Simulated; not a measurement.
# The substitutional impurity Y_Zr in ZrO2 (P2_1/c) at charge −1, part 2 of 2

How does the lattice of ZrO2 (P2_1/c) respond to Y_Zr at charge −1, and which states lie at the filling edge? The model is a cell of 96 host atoms with 1 Zr taken out and 1 Y put in.

Plane-wave PAW DFT, r2SCAN; relaxation and single points of a defect supercell at fixed charge in a uniform background.

So far: The starting structure; Relaxation, r2SCAN.

### Step 3. Single point on the relaxed structure

Level of this step: plane-wave PAW DFT, r2SCAN; single point of a charged defect supercell on the structure relaxed with r2SCAN; PAW set soft_1.

The relaxed structure is kept and the sampling changed to a 2×2×2 shifted mesh. This run also reports how far each state near the gap is spread.

The sampling is now a 2×2×2 shifted mesh.

qm1.point/input.yaml

```yaml
crystal:
  checkpoint: "../qm1.relax.run"
  host: checkpoint
total_charge: -1
basis:
  ecutwfc: 500
  xc_grid: 2
hamiltonian:
  xc: r2scan
  pseudopotentials: { kind: paw, paw: { folder: soft_1 } }
kpoints:
  mp_grid: { grid: [2, 2, 2], shift: [0.5, 0.5, 0.5] }
scf:
  occupations: { method: fermi_dirac, width: 0.01 }
  max_iter: 60
output:
  forces: true
  eigenvalues: true
  charged_corrections:
    epsilon: [[5.41, 0.0, 0.17], [0.0, 5.46, 0.0], [0.17, 0.0, 5.06]]
    static_epsilon: [[24.57, 0.0, 1.56], [0.0, 22.75, 0.0], [1.56, 0.0, 17.9]]
    defect_position: [0.638072, 0.521056, 0.60488]
  eigenstates: { localisation: true }
  populations: true
  band_densities: [{ bands: [v1, v1] }, { bands: [c1, c1] }]
  write_density: true
  write_potential: true
  volumetric_format: npy
  elf: true
checkpoint:
  read: "../qm1.relax.run"
  write: "../qm1.point.run"
  compress: false
  write_wavefunctions: false
  write_every: 100000
```

Command:

```console
dft run input.yaml --threads 4 --pin off --max-ram 15073MiB --backend cpu --events-out ev --progress --plain --runs-dir out
```

Numbers of over 12 decimals in the logs are rounded to 6 here.

What it wrote:

```text
[...]
crystal.checkpoint: the structure is that of <dir>, a `relax` run, at its step 5: its result, under r2scan at a charge of -1 e; 96 atoms read, 0 with a starting moment; crystal.structure_sha256 for this input is
[...]
Crystal: 96 atoms, lattice volume = 1132.759 Å³
Basis set: ecut = 500 eV, 28759 PW (Γ), exchange–correlation on 160×160×160 points (8 copies of the dense FFT grid, shifted against one another)
Bands: 480, of which v1, the nominal top of the filled ones, is band 384 counted from 1 (383 counted from 0)
Symmetry: 1 space group operations
[...]
k-points: 4 of 8 (time reversal used)
[...]
Stability of the state it starts from, as read at its close in the unpolarized treatment: not read negative (Ritz values of 1 − χ₀K, real part plus size of imaginary part, from 0.96 to 1.7, by its mixing steps under no symmetry)
[...]
SCF iter   4: F=-170476.264407 eV  HF=-170476.264407 eV  |F-HF|=8.59e-9  |Δ(HF+E_count)|=   8.96e-9  Δρ=1.70e-6  dr2=1.85e-8  dr2_τ=1.91e-9  ethr=1.30e-11  ⟨swp⟩=10.5  Hψ=12231  notcnv=0
SCF 1 converged in 4 iterations: F = -170476.264407 eV  dr2 = 1.85e-8
[...]
SCF converged after 4 iterations
Free energy (F): -170476.264407 eV
[...]
Internal energy: -170476.264407 eV  (E = F + TS)
E sigma→0 (E₀):  -170476.264407 eV
Fermi energy:    12.108442 eV
[...]
--- Forces (eV/Å), atoms counted from 1 ---
  atom   1  Zr     0.00220625    -0.00712176    -0.00159445
  atom   2  Zr    -0.00393139     0.00726156    -0.00446572
  [... 21 atoms left out ...]
  atom  24  O      0.00161635     0.00424816    -0.00114129
  [... 33 atoms left out ...]
  atom  58  O     -0.00511183     0.00484117    -0.00533903
  [... 9 atoms left out ...]
  atom  68  O      0.00252865     0.00052851     0.00403077
  [... 6 atoms left out ...]
  atom  75  Zr     0.00232636    -0.00645070    -0.01056335
  [... 1 atom left out ...]
  atom  77  O     -0.00105453     0.00694244     0.00048831
  [... 10 atoms left out ...]
  atom  88  Y     -0.00868462     0.00440662     0.00072797
  [... 1 atom left out ...]
  atom  90  O      0.00282810    -0.00161052    -0.00483296
  atom  91  O      0.00274706    -0.00172253     0.00371743
  [... 1 atom left out ...]
  atom  93  O      0.00653730     0.00854173    -0.00317165
  [... 3 atoms left out ...]
  max |Σ_I F_I| component: 7.33e-4 eV/Å
[...]
F Makov-Payne    = n/a  (the rows are of the electrons' constant alone; dft place-levels tells what screens the charge)
[...]
--- Band table (eV) ---
[...]
[... further k-points left out ...]
--- Löwdin populations: 96 sites ---
  site symbol       q [e]
     0     Zr     10.4605
     1     Zr     10.4593
  [... 21 atoms left out ...]
    23      O      6.6860
  [... 33 atoms left out ...]
    57      O      6.7302
  [... 9 atoms left out ...]
    67      O      6.7329
  [... 6 atoms left out ...]
    74     Zr     10.4644
  [... 1 atom left out ...]
    76      O      6.6912
  [... 10 atoms left out ...]
    87      Y      9.8930
  [... 1 atom left out ...]
    89      O      6.6862
    90      O      6.7432
  [... 1 atom left out ...]
    92      O      6.7429
  [... 3 atoms left out ...]
  spilling = 0.004165 (of n_electrons = 768.000000)
--- Band densities, each state counted as filled ---
  window                                       electrons  max residual (eV)  cut levels
  bands: [v1, v1]                               2.000000             3.2e-9           0
  bands: [c1, c1]                               2.000000             1.0e-4           0
```

It took 4 min on 4 threads of Arm Neoverse V2, shared host; peak memory 11 GiB; 16 min of CPU time.

The column dr2 measures how far the density is from self-consistency, as an energy; F and HF (Harris–Foulkes) agree once it is small.

Under r2SCAN at a 2×2×2 shifted mesh the largest force component on this structure is 0.01 eV/Å.

States next to the filling edge at the first k-point, on the run's own zero (eigenstates.tsv). The participation number counts the atoms that a state is spread over, of 96; bands count from 0.

```tsv
spin	band	energy (eV)	occupation	participation	largest share on	share
both	378	9.602	2.00	45.2	O90	0.05
both	379	9.608	2.00	46.8	O23	0.05
both	380	9.709	2.00	47.8	O24	0.06
both	381	9.736	2.00	39.6	O90	0.05
both	382	9.885	2.00	26.0	O71	0.06
both	383	9.928	2.00	25.3	O77	0.07
both	384	14.305	0.00	59.5	Zr28	0.03
both	385	14.407	0.00	62.0	Zr16	0.03
both	386	14.521	0.00	59.8	Zr4	0.04
both	387	14.605	0.00	51.9	Zr40	0.04
both	388	14.628	0.00	42.0	Zr39	0.05
```

Under r2SCAN at the first k-point of a 2×2×2 shifted mesh, the highest filled state is spread over 25 of 96 atoms, and the lowest empty one, 4.38 eV above it, is spread over 60 of 96 atoms.

Valence electrons by atom (Löwdin), nearest atoms first, with the excess over far atoms of the same element, which can also hold differences between inequivalent host sites (the log counts sites from 0):

```tsv
atom	distance from the centre (Å)	electrons	excess
Y88	0.04	9.893	-
O90	2.15	6.686	-0.047
O24	2.19	6.686	-0.047
O77	2.27	6.691	-0.042
O68	2.28	6.733	0.000
O91	2.28	6.743	0.010
O93	2.34	6.743	0.010
O58	2.35	6.730	-0.003
```

Smooth density of the highest filled band in the ab plane at fractional z = 0.605, through the centre, with atoms of Zr and O and Y within 0.45 Å of it.

Ten steps, logarithmic in the rise over the least value, from '_' (0.00 Å⁻³) to '@' (0.12 Å⁻³), each cell a mean:
```
..__________________::++##@@##::____________________::--==
..__________________::++%%@@##--::..________________::++++
::..________________..::--**##++--..________________..::--
..______________________::==++--..______________________..
________________________......____________________________
__________________________..::----::..____________________
......____________________::==****==::____________________
..::..____________________..==**++==::____________________
__..______________________....::::::..____________________
____________________________....__________________________
__________________________________________________________
____________________..::====::..______________________....
..________________..::++####++..____________________::====
::________________..--**%%@@**::..________________..--++++
::..________________..--==****==::__________________..::--
..______________________::====::..______________________..
________________________......____________________________
____________________________..::::::..____________________
......____________________..--++++==::____________________
..::..____________________..--****==::____________________
__..________________________..----::..____________________
__________________________________________________________
________________________....______________________________
____________________..--==++==::..____________________....
```
Columns run along a (10.3 Å), rows up along b (10.5 Å). Atoms in or near the plane, at fractional coordinates: Zr at (0.36, 0.27), Zr at (0.14, 0.02), O at (0.45, 0.42), Zr at (0.36, 0.77), Zr at (0.14, 0.52), O at (0.46, 0.92), Zr at (0.86, 0.27), Zr at (0.64, 0.02), O at (0.97, 0.42), Zr at (0.86, 0.77), Y at (0.64, 0.52), O at (0.96, 0.92).

Smooth density of the lowest empty band in the ab plane at fractional z = 0.605, through the centre, with atoms of Zr and O and Y within 0.45 Å of it.

Ten steps, logarithmic in the rise over the least value, from '0' (0.00 × 1e-2 Å⁻³) to '9' (1.37 × 1e-2 Å⁻³), each cell a mean:
```
44699787543213434797776543113
33688534554324424787334554334
22466413566422213565214676423
10233202477433101333113787433
30012234556776300122344577875
31013346766886300123467868886
31134455666643100234566667544
21245543356530001234443367521
01367752134320001244431245410
34579841111100000245311012101
57888764310001223333211000002
57887997531012334434542210013
33588776531034422343333322123
33688534443146422343113444344
22455312455313322332103565323
10133212477422101222113687443
30012334567775310123345677876
31013456866776420124568867886
31134556656643320235566667544
21256654346530111356553367521
11368752134420001577641245310
34589851112100234589621122101
68989765421001468888664321003
68988998542102468878986431013
```
Columns run along a (10.3 Å), rows up along b (10.5 Å). Atoms in or near the plane, at fractional coordinates: Zr at (0.36, 0.27), Zr at (0.14, 0.02), O at (0.45, 0.42), Zr at (0.36, 0.77), Zr at (0.14, 0.52), O at (0.46, 0.92), Zr at (0.86, 0.27), Zr at (0.64, 0.02), O at (0.97, 0.42), Zr at (0.86, 0.77), Y at (0.64, 0.52), O at (0.96, 0.92).

ELF in the ab plane at fractional z = 0.605, through the centre, with atoms of Zr and O and Y within 0.45 Å of it. It is the smooth field of the valence electrons, not physical close to the nuclei.

Values, 13 rows by 16 columns, each cell a mean:
```
0.64 0.43 0.59 0.32 0.05 0.12 0.68 0.74 0.65 0.43 0.59 0.31 0.06 0.10 0.65 0.76
0.73 0.20 0.04 0.10 0.12 0.17 0.46 0.72 0.70 0.17 0.04 0.10 0.12 0.16 0.47 0.73
0.17 0.05 0.02 0.05 0.32 0.73 0.65 0.21 0.16 0.06 0.03 0.05 0.33 0.73 0.64 0.23
0.63 0.49 0.09 0.05 0.23 0.60 0.54 0.33 0.68 0.51 0.09 0.04 0.25 0.61 0.56 0.30
0.73 0.47 0.15 0.13 0.35 0.27 0.08 0.45 0.68 0.39 0.15 0.10 0.30 0.25 0.08 0.47
0.19 0.54 0.64 0.47 0.19 0.19 0.05 0.10 0.16 0.63 0.76 0.54 0.14 0.17 0.04 0.12
0.42 0.61 0.58 0.59 0.04 0.09 0.47 0.64 0.33 0.73 0.71 0.71 0.06 0.06 0.44 0.65
0.76 0.26 0.23 0.12 0.08 0.16 0.71 0.74 0.70 0.23 0.34 0.15 0.08 0.11 0.65 0.72
0.45 0.10 0.04 0.09 0.19 0.48 0.46 0.51 0.41 0.06 0.03 0.09 0.17 0.46 0.45 0.49
0.29 0.20 0.04 0.03 0.38 0.75 0.72 0.19 0.31 0.23 0.04 0.03 0.34 0.75 0.74 0.20
0.77 0.60 0.11 0.11 0.23 0.33 0.24 0.45 0.77 0.61 0.12 0.10 0.23 0.33 0.24 0.44
0.48 0.38 0.44 0.22 0.35 0.31 0.06 0.28 0.46 0.38 0.45 0.22 0.36 0.34 0.07 0.30
0.18 0.66 0.49 0.63 0.08 0.07 0.17 0.32 0.19 0.66 0.49 0.63 0.09 0.08 0.13 0.28
```
Columns run along a (10.3 Å), rows up along b (10.5 Å). Atoms in or near the plane, at fractional coordinates: Zr at (0.36, 0.27), Zr at (0.14, 0.02), O at (0.45, 0.42), Zr at (0.36, 0.77), Zr at (0.14, 0.52), O at (0.46, 0.92), Zr at (0.86, 0.27), Zr at (0.64, 0.02), O at (0.97, 0.42), Zr at (0.86, 0.77), Y at (0.64, 0.52), O at (0.96, 0.92).

From the caveats of place-levels on the r2SCAN run of this state at a 2×2×2 shifted mesh, each cut to its opening words:

- charge −1: it parts from the run at its places by a charge that spreads by about 4.6 Å along one vector (1.8 Å or more is wide), by its potential at epsilon [[5.41, 0, [...]
- charge −1: its displacements don't fall off away from the defect: farther atoms stand 0.011 Å off the host's places

### Step 4. What came out

```
charge                                                                 : −1
total moment                                                           : none, the run has no spin polarisation
energy gained in the first finished relaxation of this state as set up : 2.94 eV, from the randomly displaced start
largest displacement from the ideal sites                              : 0.13 Å
neighbours of Y88                                                      : O 2.17, O 2.18, O 2.25, O 2.29, O 2.29, O 2.33, O 2.35 Å
move of Y88 off its site                                               : 0.04 Å
highest filled state at the first k-point                              : spread over 25 of 96 atoms
lowest empty state at the first k-point                                : 4.38 eV above it, spread over 60 of 96 atoms
```

At charge −1 the cell relaxes by 2.94 eV from its start (a figure that depends in part on that start) in its first finished relaxation; after the last one (r2SCAN) atoms stand up to 0.13 Å from the ideal sites; at the first k-point the highest filled state is spread over 25 of 96 atoms and the lowest empty one lies 4.38 eV above it. place-levels (r2SCAN) holds charge −1 at 0 μB, and puts (0/−1) at 0.03 eV above the valence top, with a gap of 4.16 eV. The energy fell by 2.940 eV from the randomly displaced start; against the sites as typed, O24 ends farthest off, by 0.13 Å. Against a neutral run at the same places, place-levels reads the difference in charge as wide (4.61 Å where it is widest against the cell, wide from 1.82 Å); the carrier so read can be that of either run. Limits: r2SCAN makes the gap too small and tends to spread out bound carriers.

[Logs are printed without paths, hosts, clocks, repeated set-up lines and the standing remarks that a program may print on its own settings, such as how far it seeks lower states.]

[Hosts, paths, dates, database ids (printed as entryN), source tags and the programs' standing remarks are cut or masked in the printed files.]

[A defect's name tells the site on which it was built; relaxed atoms can leave that site.]

[For some hosts the program warned that the k-mesh of the response run may be too coarse for force constants and the static dielectric constant; such warnings are not shown here.]
